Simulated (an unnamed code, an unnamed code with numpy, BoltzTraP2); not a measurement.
# Strain and the band edges of Ca2Si, part 2 of 2

Aim: how do the band edges of Ca2Si move and split under small strains? The cell was relaxed beforehand at this level; its volume lies 6.9 % under that of the starting entry.

unnamed code; DFT LDA, scalar-relativistic, plane waves, PAW.

So far. Step 6 (Strained cell: along z, +0.5 %): At this level the gap is 0.39 eV on the k-mesh of the self-consistent run, which can miss the band edges. Step 7 (Strained cell: along z, -0.5 %): The run ends at a pressure of 0.21 GPa.

## 9. Strained cell: shear along [111], -0.5 %

The same strain reversed: the difference of the two runs gives the linear term.

The cell differs from the one that the last finished run ended in (a 4.976 → 4.927 Å, b 4.976 → 4.927 Å, c 4.976 → 4.927 Å, α 59.3 → 60.7°, β 59.3 → 60.7°, γ 59.3 → 60.7°).

File input.yaml:

```yaml
crystal:
  lattice:
    - [-0.0350122532, 3.4837191913, 3.4837191913]
    - [3.4837191913, -0.0350122532, 3.4837191913]
    - [3.4837191913, 3.4837191913, -0.0350122532]
  atoms:
    - { symbol: Ca, position: [0.75, 0.75, 0.75] }
    - { symbol: Ca, position: [0.25, 0.25, 0.25] }
    - { symbol: Si, position: [0.0, 0.0, 0.0] }
kpoints:
  mp_grid: { grid: [8, 8, 8] }
hamiltonian:
  xc: lda
scf:
  occupations: { method: gaussian, width: 0.01 }
  n_extra_bands: 7
output:
  forces: true
  stress: true
  eigenvalues: true
  eigenstates:
    kpoints:
      - [0.0, 0.5, 0.5]
      - [0.5, 0.0, 0.5]
      - [0.5, 0.5, 0.0]
      - [0.0, 0.5, 0.5]
      - [0.5, 0.0, 0.5]
      - [0.5, 0.5, 0.0]
  write_potential: true
  volumetric_format: npy
relax:
  adjacent_minimum: "off"
  f_tol: 0.002
  max_steps: 30
```

The run is started by

```sh
dft run input.yaml --threads 2 --pin off --max-ram 5120MiB --backend cpu --events-out ev --progress --plain --runs-dir out
```

Numbers of over 12 decimals in the logs are rounded to 6 here.

What it wrote:

```text
[...]
Crystal: 3 atoms, lattice volume = 85.834 Å³
Basis set: ecut = 420 eV, 1669 PW (Γ)
Bands: 19, of which v1, the nominal top of the filled ones, is band 12 counted from 1 (11 counted from 0)
Symmetry: 12 space group operations
[...]
k-points: 65 of 512
[...]
k-point 64: bands = [... 8 lower, -0.4583, 3.4987, 5.3117, 5.3117, 7.8049, 7.8049, 8.1859, 8.4008, ... 3 higher]
--- Relaxed structure (3 steps of the walk, 3 accepted, 0 SCFs on fresh bases) ---
  F+E_penalty+E_count = -4155.32772884 eV   max|allowed force component| = 2.332e-5 eV/Å
  atoms:
    - { symbol: Ca, position: [0.749402, 0.749402, 0.749402] }
    - { symbol: Ca, position: [0.250598, 0.250598, 0.250598] }
    - { symbol: Si, position: [1.8508130450897192e-19, 0, 0] }
[key lines of the parts left out:]
SCF converged after 5 iterations
Free energy (F): -4155.327729 eV
Fermi energy:    5.686068 eV
P = ⅓ Tr σ = 0.0071 GPa (0.071 kbar)
```

The job ended after 7.9 s (2 threads of Arm Neoverse V2, shared host; peak memory 0.38 GiB).

From the run's Fermi level; bands 1 to 12 are filled. Levels at the listed points:

```
 k1   k2   k3  band 10 (eV)  band 11 (eV)  band 12 (eV)  band 13 (eV)  band 14 (eV)  band 15 (eV)
  0  0.5  0.5        -2.283       -0.2414       -0.1866        0.1866         1.384         2.303
0.5    0  0.5        -2.283       -0.2414       -0.1866        0.1866         1.384         2.303
0.5  0.5    0        -2.283       -0.2414       -0.1866        0.1866         1.384         2.303
  0  0.5  0.5        -2.283       -0.2414       -0.1866        0.1866         1.384         2.303
0.5    0  0.5        -2.283       -0.2414       -0.1866        0.1866         1.384         2.303
0.5  0.5    0        -2.283       -0.2414       -0.1866        0.1866         1.384         2.303
```

## 10. Deformation potentials

Levels of different cells share no zero. Differences between bands need none; single edges are taken against the potential at the nuclei and a deep semicore band.

This step: DFT LDA, scalar-relativistic, plane waves, PAW (unnamed code with numpy post-processing).

This step gave:

- bulk modulus: 42 GPa
- conduction volume potential: 3.92 eV, from the deepest semicore band
- valence volume potential: 2.278 eV, from the deepest semicore band
- C11: 88.6 GPa
- C12: 18.6 GPa
- C44: 21.8 GPa
- Ξu of the X valleys: -2.465 eV, Herring-Vogt Xi_u of that conduction valley
- effective acoustic potentials: 4.27 eV, electrons, as the scattering model takes them: the volume part, with a shear part where a uniaxial potential or b and d were obtained; below cubic symmetry the r.m.s. over the strain directions that were run, each counted once
- volume deformation potential of the gap: 1.642 eV, dE_gap/dlnV
- pressure coefficient of the gap: -39.1 meV/GPa

Central differences at +-0.005; hydro per unit volume strain; trig: xy = yz = xz; mean over a degenerate set; potential at the nuclei: smooth potential under a Gaussian of 0.2 Å, mean over atoms; neither reference gives absolute potentials. Deformation, by row:

```
strain        band  point  kx (Å⁻¹)  ky (Å⁻¹)  kz (Å⁻¹)  dE/d(strain), from the electrostatic potential at the nuclei (eV)  the same from the deepest semicore band (eV)  lowest branch less the mean (eV)  highest branch less the mean (eV)
 hydro  conduction      X    -0.897         0         0                                                              3.999                                          3.92                                 -                                  -
 hydro     valence      X    -0.897         0         0                                                              2.357                                         2.278                                 0                                  0
    zz  conduction      X    -0.897         0         0                                                              4.816                                         4.741                                 -                                  -
    zz  conduction      X         0         0    -0.897                                                              2.351                                         2.276                                 -                                  -
    zz     valence      X    -0.897         0         0                                                              0.981                                         0.906                            -0.744                              0.744
    zz     valence      X         0         0    -0.897                                                              5.093                                         5.018                                 0                                  0
  trig  conduction      X    -0.897         0         0                                                             -0.006                                        -0.004                                 -                                  -
  trig     valence      X    -0.897         0         0                                                             -0.007                                        -0.005                             -5.39                               5.39
```

One per cent more volume, by uniform scaling, moves the gap of 0.40 eV by +16 meV.

## 11. What came out

| Quantity | Value |
| --- | --- |
| bulk modulus | 42 GPa |
| conduction volume potential | 3.92 eV, from the deepest semicore band |
| valence volume potential | 2.278 eV, from the deepest semicore band |
| C11 | 88.6 GPa |
| C12 | 18.6 GPa |
| C44 | 21.8 GPa |
| Ξu of the X valleys | -2.465 eV, Herring-Vogt Xi_u of that conduction valley |
| effective acoustic potentials | 4.27 eV, electrons, as the scattering model takes them: the volume part, with a shear part where a uniaxial potential or b and d were obtained; below cubic symmetry the r.m.s. over the strain directions that were run, each counted once |
| volume deformation potential of the gap | 1.642 eV, dE_gap/dlnV |
| pressure coefficient of the gap | -39.1 meV/GPa |

In words: The gap changes by 1.64 eV per unit of uniform volume strain, and by -39 meV per GPa of hydrostatic pressure. Uniform shrinking of the cell narrows the gap. A stretch along a cube axis splits the equivalent conduction valleys, which repopulates them and changes the conductivity mass. Differences between bands need no reference. Shifts of a single edge depend on the reference, and neither one used here is absolute.

[Launcher and loader lines and one remark on files are left out of these logs.]

[Logs are printed without paths, hosts, clocks, repeated set-up lines and the standing remarks that a program may print on its own settings, such as how far it seeks lower states.]

[Hosts, paths, dates, database ids (printed as entryN), source tags and the programs' standing remarks are cut or masked in the printed files.]
